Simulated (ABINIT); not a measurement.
## BAs (F-43m): G0W0 in ABINIT against the wavefunction cutoff in GW

How does the gap of BAs (F-43m) converge in the wavefunction cutoff in GW?

Method: LDA and many-body steps on it, plane waves, in ABINIT 10.8.3.

## (1) The structure

Symmetry: F-43m, No. 216, cubic system. Conventional cell: a = 4.777 Å, b = 4.777 Å, c = 4.777 Å, α = 90.00°, β = 90.00°, γ = 90.00°. Nearest to B lie 4 As at 2.07 Å. Nearest to As lie 4 B at 2.07 Å. Farther neighbours are not listed.

The cell and positions come from the Crystallography Open Database and are kept as given unless a step says otherwise.

## (2) Screening, 4×4×4 mesh, 29 bands, screening to 130.6 eV

This step: ABINIT 10.8.3; RPA screening on LDA, plane waves, norm-conserving pseudopotentials.

The RPA dielectric matrix is built and inverted for each q.

Contents of run.abi:

```
acell 3*1.0 Angstrom
rprim 
  -0.000000000000 2.388500000000 2.388500000000
  2.388500000000 -0.000000000000 2.388500000000
  2.388500000000 2.388500000000 -0.000000000000
ntypat 2
znucl 5 33
natom 2
typat 1 2
xred 
  0.000000000000 0.000000000000 0.000000000000
  0.250000000000 0.250000000000 0.250000000000
pp_dirpath "pseudos"
pseudos "B.upf, As.upf"
ecut 34
ngkpt 4 4 4
nshiftk 1
shiftk 0 0 0
kptopt 1
chksymbreak 0
istwfk *1
occopt 1
irdwfk 1
optdriver 3
nband 29
ecuteps 4.8
inclvkb 2
awtr 1
symchi 1
ecutwfn 10.2
indata_prefix "in"
outdata_prefix "out"
tmpdata_prefix "tmp"
```

On the command line:

```bash
OMP_NUM_THREADS=1 mpirun -n 4 abinit run.abi > log
```

The program printed:

```text
.Version 10.8.3 of ABINIT. v10.8.2 released Aug 2026.

 Symmetries : space group F-4 3 m (#216); Bravais cF (face-center cubic)
[... echo of the input left out ...]
== DATASET  1 ==================================================================
-   mpi_nproc: 4, omp_nthreads: 1 (-1 if OMP is not activated)

--- !DatasetInfo
iteration_state: {dtset: 1, }
dimensions: {natom: 2, nkpt: 8, mband: 29, nsppol: 1, nspinor: 1, nspden: 1, mpw: 302, }
cutoff_energies: {ecut:  10.2, pawecutdg:  -1.0, }
electrons: {nelect:   1.80000000E+01, charge:   0.00000000E+00, occopt:   1.00000000E+00, tsmear:   1.00000000E-02, }

 SCREENING: Calculation of the susceptibility and dielectric matrices

 Based on a program developped by R.W. Godby, V. Olevano, G. Onida, and L. Reining.
 Incorporated in ABINIT by V. Olevano, G.-M. Rignanese, and M. Torrent.
.Using double precision arithmetic ; gwpc =  8

[... cell and pseudopotentials left out ...]
--------------------------------------------------------------------------------

 ==== K-mesh for the wavefunctions ====
 Number of points in the irreducible wedge :     8
[... list of points left out ...]
 Together with 24 symmetry operations and time-reversal symmetry
 yields    64 points in the full Brillouin Zone.

 ==== Q-mesh for the screening function ====
 Number of points in the irreducible wedge :     8
[... list of points left out ...]
 Together with 24 symmetry operations and time-reversal symmetry
 yields    64 points in the full Brillouin Zone.

 setmesh: FFT mesh size selected  =    15x   15x   15
          total number of points  =         3375

 vcoul_init : cutoff-mode = AUXILIARY_FUNCTION
 q-points for optical limit:   1
     1)      0.000010    0.000020    0.000030

- screening: taking advantage of time-reversal symmetry
- Maximum band index for partially occupied states nbvw = 9
- Remaining bands to be divided among processors   nbcw = 20
- Number of bands treated by each node ~5

 Number of electrons calculated from density =   15.6380; Expected =   18.0000
 average of density, n =  0.085031
 r_s =    1.4107
 omega_plasma =   28.1284 [eV]

 calculating chi0 at frequencies [eV] :
  1    0.000000E+00    0.000000E+00
  2    0.000000E+00    2.812840E+01

--------------------------------------------------------------------------------
  q-point number  1        q = ( 0.000000, 0.000000, 0.000000) [r.l.u.]
--------------------------------------------------------------------------------
[... chi0 elements left out ...]
 For q-point:  0.000010 0.000020 0.000030
  dielectric constant =  14.0992
  dielectric constant without local fields =  15.4818

  Average fulfillment of the sum rule on Im[epsilon] for q-point    1 :     34.94  [%]
[... wings left out ...]
  q-point number  2        q = ( 0.250000, 0.000000, 0.000000) [r.l.u.]
--------------------------------------------------------------------------------
[... chi0 elements left out ...]
  Average fulfillment of the sum rule on Im[epsilon] for q-point    2 :     86.86  [%]

 [... 6 further q-points ...]
```

Run time: 2.6 s. Hardware: 4 MPI ranks of Arm Neoverse V1, shared host; peak memory 0.07 GiB.

Numbers from this step:

```yaml
eps_infinity_with_local_fields_on_this_mesh_along_the_program_s_q_direction: 14.10
the_same_without_local_fields: 15.48
plasma_frequency: 28.13 eV
plane_waves_in_the_screening_matrix: 89
```

Local fields lower ε∞ by 9 %. On a Γ-centred mesh this coarse the value itself is usually too large, while a short band sum pulls it down.

## (3) 10.2 Ha

This step: G0W0 on LDA, plane waves, norm-conserving pseudopotentials.

run.abi, as its differences from that of step 2:

```diff
@@ -23,8 +23,17 @@
 irdwfk 1
-optdriver 3
+optdriver 4
 nband 29
+gwcalctyp 0
+ecutsigx 10.2
+symsigma 1
+nkptgw 2
+kptgw 
+  0.0000000000 0.0000000000 0.0000000000
+  0.5000000000 0.5000000000 0.0000000000
+bdgw 
+  7 12
+  8 11
 ecuteps 4.8
-inclvkb 2
-awtr 1
-symchi 1
+irdscr 1
+ppmodel 1
 ecutwfn 10.2
```

The program printed:

```text
.Version 10.8.3 of ABINIT. v10.8.2 released Aug 2026.

 Symmetries : space group F-4 3 m (#216); Bravais cF (face-center cubic)
[... echo of the input left out ...]
== DATASET  1 ==================================================================
-   mpi_nproc: 4, omp_nthreads: 1 (-1 if OMP is not activated)

--- !DatasetInfo
iteration_state: {dtset: 1, }
dimensions: {natom: 2, nkpt: 8, mband: 29, nsppol: 1, nspinor: 1, nspden: 1, mpw: 302, }
cutoff_energies: {ecut:  10.2, pawecutdg:  -1.0, }
electrons: {nelect:   1.80000000E+01, charge:   0.00000000E+00, occopt:   1.00000000E+00, tsmear:   1.00000000E-02, }

 SIGMA: Calculation of the GW corrections

 Based on a program developped by R.W. Godby, V. Olevano, G. Onida, and L. Reining.
 Incorporated in ABINIT by V. Olevano, G.-M. Rignanese, and M. Torrent.
.Using double precision arithmetic ; gwpc =  8

[... cell and pseudopotentials left out ...]
--------------------------------------------------------------------------------

 ==== K-mesh for the wavefunctions ====
 Number of points in the irreducible wedge :     8
[... list of points left out ...]
 Together with 24 symmetry operations and time-reversal symmetry
 yields    64 points in the full Brillouin Zone.

 ==== Q-mesh for screening function ====
 Number of points in the irreducible wedge :     8
[... list of points left out ...]
 Together with 24 symmetry operations and time-reversal symmetry
 yields    64 points in the full Brillouin Zone.

 vcoul_init : cutoff-mode = AUXILIARY_FUNCTION
 q-points for optical limit:   1
     1)      0.000010    0.000020    0.000030
 setmesh: FFT mesh size selected  =    18x   18x   18
          total number of points  =         5832

 Number of electrons calculated from density =   15.6380; Expected =   18.0000
 average of density, n =  0.085031
 r_s =    1.4107
 omega_plasma =   28.1284 [eV]

 === KS Band Gaps ===
  >>>> For spin  1
   Minimum direct gap =   3.2646 [eV], located at k-point      :   0.0000  0.0000  0.0000
   Fundamental gap    =   1.3515 [eV], Top of valence bands at :   0.0000  0.0000  0.0000
                                       Bottom of conduction at :   0.5000  0.5000  0.0000
 SIGMA fundamental parameters:
 PLASMON POLE MODEL  1
 number of plane-waves for SigmaX                  283
 number of plane-waves for SigmaC and W             89
 number of plane-waves for wavefunctions           283
 number of bands                                    29
 number of independent spin polarizations            1
 number of spinorial components                      1
 number of k-points in IBZ                           8
 number of q-points in IBZ                           8
 number of symmetry operations                      24
 number of k-points in BZ                           64
 number of q-points in BZ                           64
 number of frequencies for dSigma/dE                 9
 frequency step for dSigma/dE [eV]                0.25
 number of omega for Sigma on real axis              0
 max omega for Sigma on real axis  [eV]           0.00
 zcut for avoiding poles [eV]                     0.10

 EPSILON^-1 parameters (SCR file):
 dimension of the eps^-1 matrix on file             89
 dimension of the eps^-1 matrix used                89
 number of plane-waves for wavefunctions           283
 number of bands                                    29
 number of q-points in IBZ                           8
 number of frequencies                               2
 number of real frequencies                          1
 number of imag frequencies                          1

 matrix elements of self-energy operator (all in [eV])

 Perturbative Calculation

--- !SelfEnergy_ee
iteration_state: {dtset: 1, }
kpoint     : [   0.000,    0.000,    0.000, ]
spin       : 1
KS_gap     :    3.265
QP_gap     :    4.114
Delta_QP_KS:    0.850
data: !SigmaeeData |
     Band     E0 <VxcDFT>   SigX SigC(E0)      Z dSigC/dE  Sig(E)    E-E0       E
        7   6.440 -13.958 -15.593   1.843   0.810  -0.235 -13.790   0.169   6.609
        8   6.440 -13.958 -15.593   1.843   0.810  -0.235 -13.790   0.169   6.609
        9   6.440 -13.958 -15.593   1.843   0.810  -0.235 -13.790   0.169   6.609
       10   9.705 -12.914  -8.130  -3.531   0.813  -0.229 -11.895   1.018  10.723
       11   9.705 -12.914  -8.130  -3.531   0.813  -0.229 -11.895   1.018  10.723
       12   9.705 -12.914  -8.130  -3.531   0.813  -0.229 -11.895   1.018  10.723

--- !SelfEnergy_ee
iteration_state: {dtset: 1, }
kpoint     : [   0.500,    0.500,    0.000, ]
spin       : 1
KS_gap     :    5.421
QP_gap     :    6.562
Delta_QP_KS:    1.141
data: !SigmaeeData |
     Band     E0 <VxcDFT>   SigX SigC(E0)      Z dSigC/dE  Sig(E)    E-E0       E
        8   2.371 -13.226 -16.429   3.034   0.794  -0.259 -13.360  -0.134   2.237
        9   2.371 -13.226 -16.429   3.034   0.794  -0.259 -13.360  -0.134   2.237
       10   7.792 -11.333  -6.427  -3.684   0.824  -0.214 -10.326   1.007   8.799
       11   7.889 -10.868  -6.170  -3.657   0.820  -0.219 -10.014   0.854   8.744

== END DATASET(S) ==============================================================
================================================================================

 -outvars: echo values of variables after computation  --------
           etotal      0.0000000000E+00
            nband          29
             nkpt           8
          spgroup         216
 [... the other variables as echoed above ...]

 Calculation completed.
```

Wall time 2.3 s (4 MPI ranks); peak memory 0.07 GiB.

This step gave:

| Item | Value |
| --- | --- |
| G0W0 gap on the points computed | 2.135 eV |
| starting gap on the mesh | 1.351 eV |
| k of the valence top | 0, 0, 0 |
| k of the conduction bottom | 0.5, 0.5, 0 |
| Z at the valence top | 0.81 |
| Z at the conduction bottom | 0.82 |
| least direct G0W0 gap on the computed points | 4.114 eV |

## (4) Screening, 4×4×4 mesh, 29 bands, screening to 130.6 eV

This step: RPA screening on LDA, plane waves, norm-conserving pseudopotentials.

run.abi, as its differences from that of step 3:

```diff
@@ -23,18 +23,9 @@
 irdwfk 1
-optdriver 4
+optdriver 3
 nband 29
-gwcalctyp 0
-ecutsigx 10.2
-symsigma 1
-nkptgw 2
-kptgw 
-  0.0000000000 0.0000000000 0.0000000000
-  0.5000000000 0.5000000000 0.0000000000
-bdgw 
-  7 12
-  8 11
 ecuteps 4.8
-irdscr 1
-ppmodel 1
-ecutwfn 10.2
+inclvkb 2
+awtr 1
+symchi 1
+ecutwfn 17
 indata_prefix "in"
```

The program printed:

```text
.Version 10.8.3 of ABINIT. v10.8.2 released Aug 2026.

 Symmetries : space group F-4 3 m (#216); Bravais cF (face-center cubic)
[... echo of the input left out ...]
== DATASET  1 ==================================================================
-   mpi_nproc: 4, omp_nthreads: 1 (-1 if OMP is not activated)

--- !DatasetInfo
iteration_state: {dtset: 1, }
dimensions: {natom: 2, nkpt: 8, mband: 29, nsppol: 1, nspinor: 1, nspden: 1, mpw: 636, }
cutoff_energies: {ecut:  17.0, pawecutdg:  -1.0, }
electrons: {nelect:   1.80000000E+01, charge:   0.00000000E+00, occopt:   1.00000000E+00, tsmear:   1.00000000E-02, }

 SCREENING: Calculation of the susceptibility and dielectric matrices

 Based on a program developped by R.W. Godby, V. Olevano, G. Onida, and L. Reining.
 Incorporated in ABINIT by V. Olevano, G.-M. Rignanese, and M. Torrent.
.Using double precision arithmetic ; gwpc =  8

[... cell and pseudopotentials left out ...]
--------------------------------------------------------------------------------

 ==== K-mesh for the wavefunctions ====
 Number of points in the irreducible wedge :     8
[... list of points left out ...]
 Together with 24 symmetry operations and time-reversal symmetry
 yields    64 points in the full Brillouin Zone.

 ==== Q-mesh for the screening function ====
 Number of points in the irreducible wedge :     8
[... list of points left out ...]
 Together with 24 symmetry operations and time-reversal symmetry
 yields    64 points in the full Brillouin Zone.

 setmesh: FFT mesh size selected  =    18x   18x   18
          total number of points  =         5832

 vcoul_init : cutoff-mode = AUXILIARY_FUNCTION
 q-points for optical limit:   1
     1)      0.000010    0.000020    0.000030

- screening: taking advantage of time-reversal symmetry
- Maximum band index for partially occupied states nbvw = 9
- Remaining bands to be divided among processors   nbcw = 20
- Number of bands treated by each node ~5

 Number of electrons calculated from density =   17.6189; Expected =   18.0000
 average of density, n =  0.095802
 r_s =    1.3557
 omega_plasma =   29.8568 [eV]

 calculating chi0 at frequencies [eV] :
  1    0.000000E+00    0.000000E+00
  2    0.000000E+00    2.985683E+01

--------------------------------------------------------------------------------
  q-point number  1        q = ( 0.000000, 0.000000, 0.000000) [r.l.u.]
--------------------------------------------------------------------------------
[... chi0 elements left out ...]
 For q-point:  0.000010 0.000020 0.000030
  dielectric constant =  14.4291
  dielectric constant without local fields =  15.8551

  Average fulfillment of the sum rule on Im[epsilon] for q-point    1 :     31.04  [%]
[... wings left out ...]
  q-point number  2        q = ( 0.250000, 0.000000, 0.000000) [r.l.u.]
--------------------------------------------------------------------------------
[... chi0 elements left out ...]
  Average fulfillment of the sum rule on Im[epsilon] for q-point    2 :     49.12  [%]

 [... 6 further q-points ...]
```

Run time: 3.1 s. Hardware: 4 MPI ranks; peak memory 0.27 GiB.

This step gave:

```yaml
eps_infinity_with_local_fields_on_this_mesh_along_the_program_s_q_direction: 14.43
the_same_without_local_fields: 15.86
plasma_frequency: 29.86 eV
plane_waves_in_the_screening_matrix: 89
```

## (5) 17 Ha

The self-energy is evaluated for the states that the input lists, and the levels follow from it, in one-shot runs by the linearised quasiparticle equation.

This step: G0W0 on LDA, plane waves, norm-conserving pseudopotentials.

run.abi, as its differences from that of step 4:

```diff
@@ -23,8 +23,17 @@
 irdwfk 1
-optdriver 3
+optdriver 4
 nband 29
+gwcalctyp 0
+ecutsigx 17
+symsigma 1
+nkptgw 2
+kptgw 
+  0.0000000000 0.0000000000 0.0000000000
+  0.5000000000 0.5000000000 0.0000000000
+bdgw 
+  7 12
+  8 11
 ecuteps 4.8
-inclvkb 2
-awtr 1
-symchi 1
+irdscr 1
+ppmodel 1
 ecutwfn 17
```

The program printed:

```text
.Version 10.8.3 of ABINIT. v10.8.2 released Aug 2026.

 Symmetries : space group F-4 3 m (#216); Bravais cF (face-center cubic)
[... echo of the input left out ...]
== DATASET  1 ==================================================================
-   mpi_nproc: 4, omp_nthreads: 1 (-1 if OMP is not activated)

--- !DatasetInfo
iteration_state: {dtset: 1, }
dimensions: {natom: 2, nkpt: 8, mband: 29, nsppol: 1, nspinor: 1, nspden: 1, mpw: 636, }
cutoff_energies: {ecut:  17.0, pawecutdg:  -1.0, }
electrons: {nelect:   1.80000000E+01, charge:   0.00000000E+00, occopt:   1.00000000E+00, tsmear:   1.00000000E-02, }

 SIGMA: Calculation of the GW corrections

 Based on a program developped by R.W. Godby, V. Olevano, G. Onida, and L. Reining.
 Incorporated in ABINIT by V. Olevano, G.-M. Rignanese, and M. Torrent.
.Using double precision arithmetic ; gwpc =  8

[... cell and pseudopotentials left out ...]
--------------------------------------------------------------------------------

 ==== K-mesh for the wavefunctions ====
 Number of points in the irreducible wedge :     8
[... list of points left out ...]
 Together with 24 symmetry operations and time-reversal symmetry
 yields    64 points in the full Brillouin Zone.

 ==== Q-mesh for screening function ====
 Number of points in the irreducible wedge :     8
[... list of points left out ...]
 Together with 24 symmetry operations and time-reversal symmetry
 yields    64 points in the full Brillouin Zone.

 vcoul_init : cutoff-mode = AUXILIARY_FUNCTION
 q-points for optical limit:   1
     1)      0.000010    0.000020    0.000030
 setmesh: FFT mesh size selected  =    24x   24x   24
          total number of points  =        13824

 Number of electrons calculated from density =   17.6189; Expected =   18.0000
[...]
number of omega for Sigma on real axis              0
 max omega for Sigma on real axis  [eV]           0.00
 zcut for avoiding poles [eV]                     0.10

 EPSILON^-1 parameters (SCR file):
 dimension of the eps^-1 matrix on file             89
 dimension of the eps^-1 matrix used                89
 number of plane-waves for wavefunctions           609
 number of bands                                    29
 number of q-points in IBZ                           8
 number of frequencies                               2
 number of real frequencies                          1
 number of imag frequencies                          1

 matrix elements of self-energy operator (all in [eV])

 Perturbative Calculation

--- !SelfEnergy_ee
iteration_state: {dtset: 1, }
kpoint     : [   0.000,    0.000,    0.000, ]
spin       : 1
KS_gap     :    3.265
QP_gap     :    4.116
Delta_QP_KS:    0.852
data: !SigmaeeData |
     Band     E0 <VxcDFT>   SigX SigC(E0)      Z dSigC/dE  Sig(E)    E-E0       E
        7   6.440 -13.866 -15.709   1.825   0.808  -0.238 -13.880  -0.014   6.426
        8   6.440 -13.866 -15.709   1.825   0.808  -0.238 -13.880  -0.014   6.426
        9   6.440 -13.866 -15.709   1.825   0.808  -0.238 -13.880  -0.014   6.426
[...]
--- !SelfEnergy_ee
iteration_state: {dtset: 1, }
kpoint     : [   0.500,    0.500,    0.000, ]
spin       : 1
KS_gap     :    5.421
QP_gap     :    6.650
Delta_QP_KS:    1.229
data: !SigmaeeData |
     Band     E0 <VxcDFT>   SigX SigC(E0)      Z dSigC/dE  Sig(E)    E-E0       E
[...]
10   7.792 -11.321  -6.532  -3.716   0.822  -0.217 -10.439   0.882   8.674
       11   7.889 -10.965  -6.324  -3.692   0.819  -0.221 -10.188   0.777   8.667

== END DATASET(S) ==============================================================
================================================================================

 -outvars: echo values of variables after computation  --------
           etotal      0.0000000000E+00
            nband          29
             nkpt           8
          spgroup         216
 [... the other variables as echoed above ...]

 Calculation completed.
```

It took 2.4 s on 4 MPI ranks; peak memory 0.08 GiB.

Numbers from this step:

- G0W0 gap on the points computed: 2.241 eV
- starting gap on the mesh: 1.351 eV
- k of the valence top: 0, 0, 0
- k of the conduction bottom: 0.5, 0.5, 0
- Z at the valence top: 0.808
- Z at the conduction bottom: 0.819
- least direct G0W0 gap on the computed points: 4.117 eV

The gap on the mesh goes from 1.35 eV to 2.24 eV, a correction of +0.89 eV.

[end of part 1 of 2]

[Paths, hosts, dates, memory and timing lines, banners, echoed tables and standing remarks are left out of the program output.]

[Logs are printed without paths, hosts, clocks, repeated set-up lines and the standing remarks that a program may print on its own settings, such as how far it seeks lower states.]

[Runs of the session that timed out or met a known fault of the program may be left out.]

[Hosts, paths, dates, database ids (printed as entryN), source tags and the programs' standing remarks are cut or masked in the printed files.]

[G0W0 gaps are taken among the corrected bands and points alone; a level outside them can change the order at an edge.]

[Where the unnamed code stands beside ABINIT at settings called matched, ABINIT's density can come from a denser mesh and the files from another edition; pairs whose starting gaps differed by over 0.03 eV were left out, so agreement reads better than it is.]
